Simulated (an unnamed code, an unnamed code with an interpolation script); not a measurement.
# Settings in Wannier-interpolated G0W0: TlGaTe2 (I4/mcm), part 2 of 2

Wanted: errors and cost of interpolated bands of TlGaTe2 (I4/mcm) under coarser or faulty settings.

unnamed code; maximally localised Wannier functions, LDA, plane waves, PAW; PAW set soft_1. Known limits of the many-body steps: not at the basis limit; model gap, bands may invert with spin-orbit coupling; no spin-orbit coupling; coarse k mesh.

So far. Step 3 (Wannier model on 4×4×4): Near the gap the model misses directly solved bands by 13.1 meV r.m.s. and by 68 meV at most in the window tested. This tests the starting bands, not the corrections carried with them. Step 5 (G0W0: 4×4×4 mesh, 1017 empty bands, screening to 150 …): The G0W0 gap on the mesh is 0.958 eV.

### Step 6. G0W0: 2×2×2 mesh, 1017 empty bands, screening to 150 eV, PAW set soft_1 files

Level of this step: G0W0 on LDA, plane waves, PAW; PAW set soft_1 (unnamed code).

File input.yaml:

```yaml
crystal:
  lattice:
    - [-4.2145, 4.2145, 3.4325]
    - [4.2145, -4.2145, 3.4325]
    - [4.2145, 4.2145, -3.4325]
  atoms:
    - { symbol: Tl, position: [0.25, 0.25, 0.0] }
    - { symbol: Tl, position: [0.75, 0.75, 0.0] }
    - { symbol: Ga, position: [0.75, 0.25, 0.5] }
    - { symbol: Ga, position: [0.25, 0.75, 0.5] }
    - { symbol: Te, position: [0.67, 0.17, 0.84] }
    - { symbol: Te, position: [0.17, 0.33, 0.5] }
    - { symbol: Te, position: [0.33, 0.83, 0.16] }
    - { symbol: Te, position: [0.83, 0.67, 0.5] }
kpoints:
  mp_grid: { grid: [2, 2, 2] }
hamiltonian:
  xc: lda
  pseudopotentials: { kind: paw, paw: { folder: soft_1 }, xc_functional: pbe }
scf:
  occupations: { method: fixed }
gw:
  n_empty_bands: 1017
  ecut_chi: 150.0
  qp_bands: [v14, c7]
  screening: { model: contour_deformation }
```

On the command line:

```sh
$ dft run input.yaml --threads 2 --pin off --max-ram 92160MiB --backend cuda --events-out ev --progress --plain --runs-dir out --devices 1 --max-vram 13GiB
```

Numbers of over 12 decimals in the logs are rounded to 6 here.

Output:

```text
GPUs: using 1 of 1 available (devices: 1).
[...]
GPU FFT provider: cuFFT
GPU libraries: cuBLAS 13.8.2, cuFFT 12.4.0, cuSOLVER 12.3.4
Crystal: 8 atoms, lattice volume = 243.872 Å³
Basis set: ecut = 420 eV, 4723 PW (Γ)
Bands: 70, of which v1, the nominal top of the filled ones, is band 58 counted from 1 (57 counted from 0)
Symmetry: 16 space group operations
[...]
k-points: 4 of 8
[...]
3    45      0.8211   -16.9701     3.2860   -13.1475  0.6798     0.3008     0.2845  root ?
[...]
3    62     10.6322    -7.1955    -4.0826   -11.5201  0.7588    10.8761    10.8742  root
     3    63     10.6322    -7.1955    -4.0826   -11.5201  0.7588    10.8761    10.8742  root
     3    64     10.7072    -8.0413    -4.0827   -12.3873  0.7539    10.9735    10.9705  root
     3    65     10.7072    -8.0413    -4.0827   -12.3873  0.7539    10.9735    10.9705  root
[key lines of the parts left out:]
SCF converged after 8 iterations
Free energy (F): -57021.810237 eV
Fermi energy:    7.896621 eV
```

Elapsed: 38 s, on 1 × NVIDIA H100 80GB HBM3 (shared by 6 runs) with 2 threads of AMD EPYC 7R13 (Zen 3), shared host; peak memory 2.1 GiB; 57 s of CPU time.

The G0W0 gap on the mesh is 0.955 eV.

### Step 7. G0W0: 4×4×4 mesh, 472 empty bands, screening to 90 eV, PAW set soft_1 files

Changes to input.yaml since step 6:

```diff
@@ -15,3 +15,3 @@
 kpoints:
-  mp_grid: { grid: [2, 2, 2] }
+  mp_grid: { grid: [4, 4, 4] }
 hamiltonian:
@@ -22,4 +22,4 @@
 gw:
-  n_empty_bands: 1017
-  ecut_chi: 150.0
+  n_empty_bands: 472
+  ecut_chi: 90
   qp_bands: [v14, c7]
```

Output:

```text
GPUs: using 1 of 1 available (devices: 1).
[...]
GPU FFT provider: cuFFT
GPU libraries: cuBLAS 13.8.2, cuFFT 12.4.0, cuSOLVER 12.3.4
Crystal: 8 atoms, lattice volume = 243.872 Å³
Basis set: ecut = 420 eV, 4723 PW (Γ)
Bands: 70, of which v1, the nominal top of the filled ones, is band 58 counted from 1 (57 counted from 0)
Symmetry: 16 space group operations
[...]
k-points: 13 of 64
[...]
0    52      4.5102   -14.5414     2.6056   -11.7211  0.6990     4.2945     4.2955  root
[...]
12    62     10.6425    -7.3296    -3.8169   -11.5203  0.7627    11.0193    11.0162  root
    12    63     10.6425    -7.3296    -3.8169   -11.5203  0.7627    11.0193    11.0162  root
    12    64     10.7159    -8.2637    -3.7149   -12.4038  0.7663    11.1456    11.1411  root
    12    65     10.7159    -8.2637    -3.7149   -12.4038  0.7663    11.1456    11.1411  root
[key lines of the parts left out:]
SCF converged after 9 iterations
Free energy (F): -57021.837584 eV
Fermi energy:    7.896113 eV
```

Run time: 2.3 min. Hardware: 1 × NVIDIA H100 80GB HBM3 (shared by 6 runs) with 2 threads; peak memory 2.1 GiB.

The G0W0 gap on the mesh is 0.859 eV.

### Step 8. G0W0: 4×4×4 mesh, 1017 empty bands, screening to 150 eV, plasmon pole, PAW set soft_1 files

Changes to input.yaml since step 7:

```diff
@@ -22,5 +22,5 @@
 gw:
-  n_empty_bands: 472
-  ecut_chi: 90
+  n_empty_bands: 1017
+  ecut_chi: 150.0
   qp_bands: [v14, c7]
-  screening: { model: contour_deformation }
+  screening: { model: godby_needs }
```

Output:

```text
GPUs: using 1 of 1 available (devices: 1).
[...]
GPU FFT provider: cuFFT
GPU libraries: cuBLAS 13.8.2, cuFFT 12.4.0, cuSOLVER 12.3.4
Crystal: 8 atoms, lattice volume = 243.872 Å³
Basis set: ecut = 420 eV, 4723 PW (Γ)
Bands: 70, of which v1, the nominal top of the filled ones, is band 58 counted from 1 (57 counted from 0)
Symmetry: 16 space group operations
[...]
k-points: 13 of 64
[...]
0    52      4.5102   -14.5414     2.3163   -11.7211  0.7665     4.0025     4.0061  root
[...]
12    62     10.6425    -7.3296    -3.9446   -11.5203  0.8015    10.8888    10.8886  root
    12    63     10.6425    -7.3296    -3.9446   -11.5203  0.8015    10.8888    10.8886  root
    12    64     10.7159    -8.2637    -3.8409   -12.4038  0.8047    11.0159    11.0151  root
    12    65     10.7159    -8.2637    -3.8409   -12.4038  0.8047    11.0159    11.0151  root
[key lines of the parts left out:]
SCF converged after 9 iterations
Free energy (F): -57021.837584 eV
Fermi energy:    7.896113 eV
```

It took 12 min on 1 × NVIDIA H100 80GB HBM3 (shared by 6 runs) with 2 threads; peak memory 13 GiB; 21 min of CPU time.

The G0W0 gap on the mesh is 0.906 eV.

### Step 9. Interpolated results

Times are wall times on 1 × NVIDIA H100 80GB HBM3 (shared by 6 runs) with 2 threads of AMD EPYC 7R13 (Zen 3), shared host, good to a factor of about two.

```csv
GW mesh,empty bands,cutoff (eV),frequency,gap on mesh (eV),gap over zone (eV),direct gap (eV),valence width (eV),GW time
4×4×4,1017,150,contour deformation,0.958,0.685,0.860,7.234,6.3 min
2×2×2,1017,150,contour deformation,0.955,0.703,0.915,7.232,38 s
4×4×4,472,90,contour deformation,0.859,0.632,0.787,7.274,2.3 min
4×4×4,1017,150,plasmon pole,0.906,0.662,0.829,7.395,12 min
```

### Step 10. Results

| Property | Result |
| --- | --- |
| 4×4×4 mesh, 1017 empty bands, screening to 150 eV, PAW set soft_1 files | 0.69 eV |
| 2×2×2 mesh, 1017 empty bands, screening to 150 eV, PAW set soft_1 files | 0.70 eV |
| 4×4×4 mesh, 472 empty bands, screening to 90 eV, PAW set soft_1 files | 0.63 eV |
| 4×4×4 mesh, 1017 empty bands, screening to 150 eV, plasmon pole, PAW set soft_1 files | 0.66 eV |

What this shows: The largest change, −0.05 eV in the gap over the zone, comes with 4×4×4 mesh, 472 empty bands, screening to 90 eV, PAW set soft_1 files. The first run is a reference, not a converged one, and where a row moves several settings no single cause can be named. Rows on another GW mesh add that mesh's corrections to the bands of the one model. Coarser Wannier mesh (4×4×4): the miss near the gap goes from under 1 (the model on 8×8×8) to 13 meV and the total spread from 107 to 96.3 Å². With 2×2×2 mesh, 1017 empty bands, screening to 150 eV, PAW set soft_1 files the gap over the zone moves by +0.02 eV and that on the mesh by −0.003 eV. With 4×4×4 mesh, 472 empty bands, screening to 90 eV, PAW set soft_1 files the gap over the zone moves by −0.05 eV and that on the mesh by −0.10 eV. With 4×4×4 mesh, 1017 empty bands, screening to 150 eV, plasmon pole, PAW set soft_1 files the gap over the zone moves by −0.02 eV and that on the mesh by −0.05 eV. Gaps over the zone and on the mesh differ where an edge lies off the mesh, or where a GW run starts from another density: the starting gap over the zone is 0.227 eV, on the GW meshes it is 0.368 eV and 0.351 eV. With atoms this heavy and so narrow a gap, spin-orbit coupling can invert the bands. These scalar-relativistic gaps are then model values, not to be set against experiment, and a spin-orbit change taken from DFT can't simply be added.

[Paths, hosts, dates, memory and timing lines, banners, echoed tables and standing remarks are left out of the program output.]

[Logs are printed without paths, hosts, clocks, repeated set-up lines and the standing remarks that a program may print on its own settings, such as how far it seeks lower states.]

[Runs of the session that timed out or met a known fault of the program may be left out.]

[Hosts, paths, dates, database ids (printed as entryN), source tags and the programs' standing remarks are cut or masked in the printed files.]
